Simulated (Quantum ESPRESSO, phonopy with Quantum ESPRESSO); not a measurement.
# CdS (Hawleyite): linear response and finite displacements

Aim: phonons of CdS (Hawleyite) by perturbation theory and by displaced supercells.

Method: DFT LDA, scalar-relativistic, plane waves, GBRV ultrasoft pseudopotentials, in Quantum ESPRESSO 7.5.

### 1. Starting point

It takes space group F-43m (No. 216, cubic). The conventional cell has a = 5.833 Å, b = 5.833 Å, c = 5.833 Å, α = 90.00°, β = 90.00°, γ = 90.00°. Cd has 4 S at 2.53 Å nearest. S has 4 Cd at 2.53 Å nearest. Farther neighbours and most contacts between anions are not listed.

### 2. A first look

A cheap run with smearing and empty bands tells whether the crystal has a gap, which decides between fixed occupations and smearing later on.

File probe.in:

```
&control
   calculation = 'scf'
   prefix = 'x'
   outdir = './tmp'
   pseudo_dir = './pseudo'
   tprnfor = .true.
   tstress = .true.
   verbosity = 'high'
/
&system
   ibrav = 0
   nat = 2
   ntyp = 2
   ecutwfc = 40.0
   ecutrho = 240.0
   occupations = 'smearing'
   smearing = 'gaussian'
   degauss = 0.01
/
&electrons
   conv_thr = 1.0d-07
   mixing_beta = 0.7
   electron_maxstep = 100
/
ATOMIC_SPECIES
 Cd    112.4140  Cd.upf
 S      32.0600  S.upf
CELL_PARAMETERS angstrom
    -2.916500000    0.000000000    2.916500000
     0.000000000    2.916500000    2.916500000
    -2.916500000    2.916500000    0.000000000
ATOMIC_POSITIONS crystal
 Cd     0.000000000   0.000000000   0.000000000
 S      0.250000000   0.250000000   0.250000000
K_POINTS automatic
 6 6 6 0 0 0
```

Started as:

```sh
> OMP_NUM_THREADS=1 mpirun -n 4 pw.x -nk 4 -in probe.in > probe.out
```

The program printed:

```text
[banners, grids, parts of the stress and lines that vanish by symmetry left out]
Program PWSCF v.7.5
     Message from routine setup:
     using ibrav=0 with symmetry is DISCOURAGED, use correct ibrav instead
[...]
kinetic-energy cutoff     =      40.0000  Ry
     charge density cutoff     =     240.0000  Ry
     scf convergence threshold =      1.0E-07
[...]
Exchange-correlation=  SLA  PZ   NOGX NOGC
                           (   1   1   0   0   0   0   0)
[...]
24 Sym. Ops. (no inversion) found
[...]
(     0          1          0      )
                  (     0          0          1      )
[...]
(  0.0000000  1.0000000  0.0000000 )
                  ( -0.0000000 -0.0000000  1.0000000 )
[...]
(     1          0         -1      )
                  (     0          0         -1      )
[...]
(  0.0000000  1.0000000  0.0000000 )
[...]
(    -1          0          1      )
                  (    -1          0          0      )
[...]
( -0.0000000 -0.0000000  1.0000000 )
                  (  0.0000000 -1.0000000 -0.0000000 )
[...]
number of k points=    16  Gaussian smearing, width (Ry)=  0.0100
[...]
End of self-consistent calculation
[...]
the Fermi energy is     5.7776 ev
!    total energy              =    -138.69665727 Ry
[...]
convergence has been achieved in   7 iterations
[...]
atom    1 type  1   force =     0.00000000   -0.00000000    0.00000000
     atom    2 type  2   force =    -0.00000000    0.00000000   -0.00000000
[...]
Total force =     0.000000     Total SCF correction =     0.000000
[...]
total   stress  (Ry/bohr**3)                   (kbar)     P=      -23.72
[...]
XML data file, charge density, pseudopotentials, collected wavefunctions

   JOB DONE.
```

Run time: 2.3 s. Hardware: 4 MPI ranks of Arm Neoverse V2, shared host.

Numbers from this step:

```yaml
volume_per_atom: 24.81 Å³
pressure: -2.372 GPa
gap_on_the_k_mesh: 0.8287 eV
```

A gap of 0.83 eV opens on this mesh, so the crystal is taken as an insulator; the start stands at -2.4 GPa.

### 3. Relaxing the cell and atoms

The relaxation runs at a cutoff a fifth above that of the response, since stress converges more slowly with the basis than frequencies do. Forces and stress are brought to rest with tight thresholds.

File relax.in:

```
&control
   calculation = 'vc-relax'
   prefix = 'x'
   outdir = './tmp'
   pseudo_dir = './pseudo'
   tprnfor = .true.
   tstress = .true.
   forc_conv_thr = 2.0d-05
   etot_conv_thr = 1.0d-07
   nstep = 40
/
&system
   ibrav = 0
   nat = 2
   ntyp = 2
   ecutwfc = 48
   ecutrho = 288.0
   occupations = 'fixed'
   nbnd = 11
/
&electrons
   conv_thr = 1.0d-11
   mixing_beta = 0.7
   electron_maxstep = 100
/
&ions
/
&cell
   press_conv_thr = 0.2
/
ATOMIC_SPECIES
 Cd    112.4140  Cd.upf
 S      32.0600  S.upf
CELL_PARAMETERS angstrom
    -2.916500000    0.000000000    2.916500000
     0.000000000    2.916500000    2.916500000
    -2.916500000    2.916500000    0.000000000
ATOMIC_POSITIONS crystal
 Cd     0.000000000   0.000000000   0.000000000
 S      0.250000000   0.250000000   0.250000000
K_POINTS automatic
 8 8 8 0 0 0
```

Started as:

```sh
> OMP_NUM_THREADS=1 mpirun -n 4 pw.x -nk 4 -in relax.in > relax.out
```

The program printed:

```text
[banners, grids, parts of the stress and lines that vanish by symmetry left out]
[banner, memory and clock lines left out]
Program PWSCF v.7.5

[...]
kinetic-energy cutoff     =      48.0000  Ry
     charge density cutoff     =     288.0000  Ry
     scf convergence threshold =      1.0E-11
[...]
energy convergence thresh.=      1.0E-07
     force convergence thresh. =      2.0E-05
     press convergence thresh. =      2.0E-01
     Exchange-correlation=  SLA  PZ   NOGX NOGC
                           (   1   1   0   0   0   0   0)
[...]
24 Sym. Ops. (no inversion) found
[...]
number of k points=    29
[...]
End of self-consistent calculation
[...]
highest occupied, lowest unoccupied level (ev):     5.3484    6.1792
!    total energy              =    -138.69735052 Ry
[...]
convergence has been achieved in  11 iterations
[...]
atom    1 type  1   force =    -0.00000000    0.00000000   -0.00000000
     atom    2 type  2   force =     0.00000000   -0.00000000    0.00000000
     Total force =     0.000000     Total SCF correction =     0.000000
[...]
total   stress  (Ry/bohr**3)                   (kbar)     P=      -23.23
[...]
number of bfgs steps    =   0
[...]
CELL_PARAMETERS (angstrom)
[...]
ATOMIC_POSITIONS (crystal)
Cd              -0.0000000000       -0.0000000000        0.0000000000
S                0.2500000000        0.2500000000        0.2500000000
[...]
New effective cutoffs (rho, wfc):  289.51   48.37
[...]
End of self-consistent calculation
[...]
highest occupied, lowest unoccupied level (ev):     5.5034    6.3587
!    total energy              =    -138.69788513 Ry
[...]
convergence has been achieved in   7 iterations
[...]
atom    1 type  1   force =     0.00000000   -0.00000000   -0.00000000
     atom    2 type  2   force =    -0.00000000    0.00000000   -0.00000000
     Total force =     0.000000     Total SCF correction =     0.000000
[...]
total   stress  (Ry/bohr**3)                   (kbar)     P=      -16.52
[...]
number of bfgs steps    =   1
[...]
CELL_PARAMETERS (angstrom)
[...]
ATOMIC_POSITIONS (crystal)
Cd              -0.0000000000       -0.0000000000       -0.0000000000
S                0.2500000000        0.2500000000        0.2500000000
[...]
New effective cutoffs (rho, wfc):  292.98   48.95
[...]
End of self-consistent calculation
[...]
highest occupied, lowest unoccupied level (ev):     5.7416    6.6332
!    total energy              =    -138.69832413 Ry
[...]
convergence has been achieved in  10 iterations
[...]
atom    1 type  1   force =     0.00000000   -0.00000000    0.00000000
     atom    2 type  2   force =     0.00000000   -0.00000000   -0.00000000
     Total force =     0.000000     Total SCF correction =     0.000000
[...]
total   stress  (Ry/bohr**3)                   (kbar)     P=       -5.65
[...]
number of bfgs steps    =   2
[...]
CELL_PARAMETERS (angstrom)
[...]
ATOMIC_POSITIONS (crystal)
[...]
New effective cutoffs (rho, wfc):  294.78   49.25
[...]
End of self-consistent calculation
[...]
highest occupied, lowest unoccupied level (ev):     5.8659    6.7758
!    total energy              =    -138.69837874 Ry
[...]
convergence has been achieved in  10 iterations
[...]
atom    1 type  1   force =     0.00000000    0.00000000   -0.00000000
     atom    2 type  2   force =    -0.00000000   -0.00000000    0.00000000
     Total force =     0.000000     Total SCF correction =     0.000000
[...]
total   stress  (Ry/bohr**3)                   (kbar)     P=        0.29
[...]
number of bfgs steps    =   3
[...]
CELL_PARAMETERS (angstrom)
[...]
ATOMIC_POSITIONS (crystal)
[...]
New effective cutoffs (rho, wfc):  294.69   49.23
[...]
End of self-consistent calculation
[...]
highest occupied, lowest unoccupied level (ev):     5.8599    6.7689
!    total energy              =    -138.69837888 Ry
[...]
convergence has been achieved in   6 iterations
[...]
atom    1 type  1   force =     0.00000000    0.00000000    0.00000000
     atom    2 type  2   force =     0.00000000    0.00000000    0.00000000
     Total force =     0.000000     Total SCF correction =     0.000000
[...]
total   stress  (Ry/bohr**3)                   (kbar)     P=       -0.01
[...]
number of bfgs steps    =   4
[...]
small trust_radius: resetting bfgs history
[...]
CELL_PARAMETERS (angstrom)
[...]
ATOMIC_POSITIONS (crystal)
[...]
New effective cutoffs (rho, wfc):  294.70   49.23
[...]
End of self-consistent calculation
[...]
highest occupied, lowest unoccupied level (ev):     5.8599    6.7690
!    total energy              =    -138.69837888 Ry
[...]
convergence has been achieved in   2 iterations
[...]
atom    1 type  1   force =     0.00000000    0.00000000   -0.00000000
     atom    2 type  2   force =     0.00000000    0.00000000    0.00000000
     Total force =     0.000000     Total SCF correction =     0.000000
[...]
total   stress  (Ry/bohr**3)                   (kbar)     P=       -0.00
[...]
bfgs converged in   6 scf cycles and   5 bfgs steps
[...]
End of BFGS Geometry Optimization
     Final enthalpy           =    -138.6983788794 Ry
     File ./tmp/x.bfgs deleted, as requested
[...]
CELL_PARAMETERS (angstrom)
[...]
ATOMIC_POSITIONS (crystal)
Cd              -0.0000000000       -0.0000000000       -0.0000000000
S                0.2500000000        0.2500000000        0.2500000000
[...]
Final scf calculation at the relaxed structure.
[...]
kinetic-energy cutoff     =      48.0000  Ry
     charge density cutoff     =     288.0000  Ry
     scf convergence threshold =      1.0E-13
[...]
press convergence thresh. =      2.0E-01
     Exchange-correlation=  SLA  PZ   NOGX NOGC
                           (   1   1   0   0   0   0   0)
[...]
24 Sym. Ops. (no inversion) found
[...]
number of k points=    29
[...]
c_bands:  1 eigenvalues not converged
     c_bands:  1 eigenvalues not converged
     c_bands:  1 eigenvalues not converged
[...]
c_bands:  3 eigenvalues not converged
[...]
End of self-consistent calculation
[...]
highest occupied, lowest unoccupied level (ev):     5.8600    6.7689
!    total energy              =    -138.69815092 Ry
[...]
convergence has been achieved in  15 iterations
[...]
atom    1 type  1   force =     0.00000000    0.00000000    0.00000000
     atom    2 type  2   force =    -0.00000000   -0.00000000    0.00000000
     Total force =     0.000000     Total SCF correction =     0.000000
[...]
total   stress  (Ry/bohr**3)                   (kbar)     P=        1.16
[...]
XML data file, charge density, pseudopotentials, collected wavefunctions
```

Run time: 29 s. Hardware: 4 MPI ranks.

Step by step:

| step | energy less that of the first step (eV) | largest force (eV/Å) | pressure (GPa) | volume (Å³) |
| --- | --- | --- | --- | --- |
| 1 | 0.0000 | 0.0000 | -2.32 | 49.62 |
| 2 | -0.0073 | 0.0000 | -1.65 | 49.03 |
| 3 | -0.0132 | 0.0000 | -0.57 | 48.16 |
| 4 | -0.0140 | 0.0000 | 0.03 | 47.72 |
| 5 | -0.0140 | 0.0000 | 0.00 | 47.74 |
| 6 | -0.0140 | 0.0000 | 0.00 | 47.74 |
| 7 | -0.0109 | 0.0000 | 0.12 | 47.74 |

| conventional cell, symmetrised | before | after | change |
| --- | --- | --- | --- |
| a (Å) | 5.833 | 5.759 | -1.3 % |
| b (Å) | 5.833 | 5.759 | -1.3 % |
| c (Å) | 5.833 | 5.759 | -1.3 % |
| volume (Å³/atom) | 24.81 | 23.87 | -3.8 % |

The relaxed structure:

```
CELL_PARAMETERS angstrom
-2.87933 0.00000 2.87933
0.00000 2.87933 2.87933
-2.87933 2.87933 0.00000
ATOMIC_POSITIONS crystal
Cd 0.00000 0.00000 0.00000
S 0.25000 0.25000 0.25000
```

The last row of the table of steps is pw.x's closing run on a basis chosen anew for the final cell, so its energy can jump.

Numbers from this step:

```
volume per atom   : 23.87 Å³
pressure          : 0.1160 GPa
gap on the k-mesh : 0.9089 eV
```

The volume changes by -3.8 % from the cell with which this run began.

### 4. Relaxing the cell and atoms

A variable-cell run keeps the plane waves of its start, so its end shows a stress on a fresh basis; a second run from that cell removes it.

relax.in: that of step 3 with these lines changed.

```diff
@@ -34,5 +34,5 @@
 CELL_PARAMETERS angstrom
-    -2.916500000    0.000000000    2.916500000
-     0.000000000    2.916500000    2.916500000
-    -2.916500000    2.916500000    0.000000000
+    -2.879325150    0.000000000    2.879325150
+     0.000000000    2.879325150    2.879325150
+    -2.879325150    2.879325150    0.000000000
 ATOMIC_POSITIONS crystal
```

The program printed:

```text
[banners, grids, parts of the stress and lines that vanish by symmetry left out]
[banner, memory and clock lines left out]
Program PWSCF v.7.5

[...]
kinetic-energy cutoff     =      48.0000  Ry
     charge density cutoff     =     288.0000  Ry
     scf convergence threshold =      1.0E-11
[...]
energy convergence thresh.=      1.0E-07
     force convergence thresh. =      2.0E-05
     press convergence thresh. =      2.0E-01
     Exchange-correlation=  SLA  PZ   NOGX NOGC
                           (   1   1   0   0   0   0   0)
[...]
24 Sym. Ops. (no inversion) found
[...]
number of k points=    29
[...]
c_bands:  1 eigenvalues not converged
[...]
End of self-consistent calculation
[...]
highest occupied, lowest unoccupied level (ev):     5.8600    6.7689
!    total energy              =    -138.69815092 Ry
[...]
press convergence thresh. =      2.0E-01
     Exchange-correlation=  SLA  PZ   NOGX NOGC
                           (   1   1   0   0   0   0   0)
[...]
24 Sym. Ops. (no inversion) found
[...]
number of k points=    29
[...]
c_bands:  1 eigenvalues not converged
     c_bands:  1 eigenvalues not converged
[...]
c_bands:  2 eigenvalues not converged
[...]
End of self-consistent calculation
[...]
highest occupied, lowest unoccupied level (ev):     5.8363    6.7419
!    total energy              =    -138.69816048 Ry
[...]
convergence has been achieved in  16 iterations
[...]
atom    1 type  1   force =     0.00000000    0.00000000   -0.00000000
     atom    2 type  2   force =    -0.00000000   -0.00000000    0.00000000
     Total force =     0.000000     Total SCF correction =     0.000000
[...]
total   stress  (Ry/bohr**3)                   (kbar)     P=       -0.03
[...]
XML data file, charge density, pseudopotentials, collected wavefunctions
```

Run time: 23 s. Hardware: 4 MPI ranks; 93 s of CPU time.

Little changed from the start: no atom moved by 0.005 Å and no cell edge by 0.1 %.

This step gave:

- volume per atom: 23.91 Å³
- pressure: -0.003000 GPa
- gap on the k-mesh: 0.9056 eV

### 5. Self-consistent run for the response

The response is built on this ground state, so it is converged far tighter than an energy would need. With a gap, occupations are fixed, which also allows the response to an electric field.

File scf.in:

```
&control
   calculation = 'scf'
   prefix = 'x'
   outdir = './tmp'
   pseudo_dir = './pseudo'
   tprnfor = .true.
   tstress = .true.
/
&system
   ibrav = 0
   nat = 2
   ntyp = 2
   ecutwfc = 40.0
   ecutrho = 240.0
   occupations = 'fixed'
   nbnd = 11
/
&electrons
   conv_thr = 1.0d-12
   mixing_beta = 0.7
   electron_maxstep = 100
/
ATOMIC_SPECIES
 Cd    112.4140  Cd.upf
 S      32.0600  S.upf
CELL_PARAMETERS angstrom
    -2.880990076    0.000000000    2.880990076
     0.000000000    2.880990076    2.880990076
    -2.880990076    2.880990076    0.000000000
ATOMIC_POSITIONS crystal
 Cd     0.000000000   0.000000000   0.000000000
 S      0.250000000   0.250000000   0.250000000
K_POINTS automatic
 8 8 8 0 0 0
```

Started as:

```sh
> OMP_NUM_THREADS=1 mpirun -n 4 pw.x -nk 4 -in scf.in > scf.out
```

The program printed:

```text
[banners, grids, parts of the stress and lines that vanish by symmetry left out]
[banner, memory and clock lines left out]
Program PWSCF v.7.5

[...]
kinetic-energy cutoff     =      40.0000  Ry
     charge density cutoff     =     240.0000  Ry
     scf convergence threshold =      1.0E-12
[...]
Exchange-correlation=  SLA  PZ   NOGX NOGC
                           (   1   1   0   0   0   0   0)
[...]
24 Sym. Ops. (no inversion) found
[...]
number of k points=    29
[...]
c_bands:  1 eigenvalues not converged
[...]
End of self-consistent calculation
[...]
highest occupied, lowest unoccupied level (ev):     5.8365    6.7419
!    total energy              =    -138.69767418 Ry
[...]
convergence has been achieved in  13 iterations
[...]
atom    1 type  1   force =     0.00000000    0.00000000    0.00000000
     atom    2 type  2   force =     0.00000000    0.00000000   -0.00000000
     Total force =     0.000000     Total SCF correction =     0.000000
[...]
total   stress  (Ry/bohr**3)                   (kbar)     P=       -0.21
[...]
XML data file, charge density, pseudopotentials, collected wavefunctions
```

It took 4.2 s on 4 MPI ranks; 16 s of CPU time.

Read from the output:

- pressure: -0.021 GPa
- gap on the k-mesh: 0.9054 eV

The cell stands at -0.021 GPa, close enough for phonons.

[end of part 1 of 4]

[Host names and launcher messages were left out of these logs when they were recorded.]

[Logs are printed without paths, hosts, clocks, repeated set-up lines and the standing remarks that a program may print on its own settings, such as how far it seeks lower states.]

[Hosts, paths, dates, database ids (printed as entryN), source tags and the programs' standing remarks are cut or masked in the printed files.]
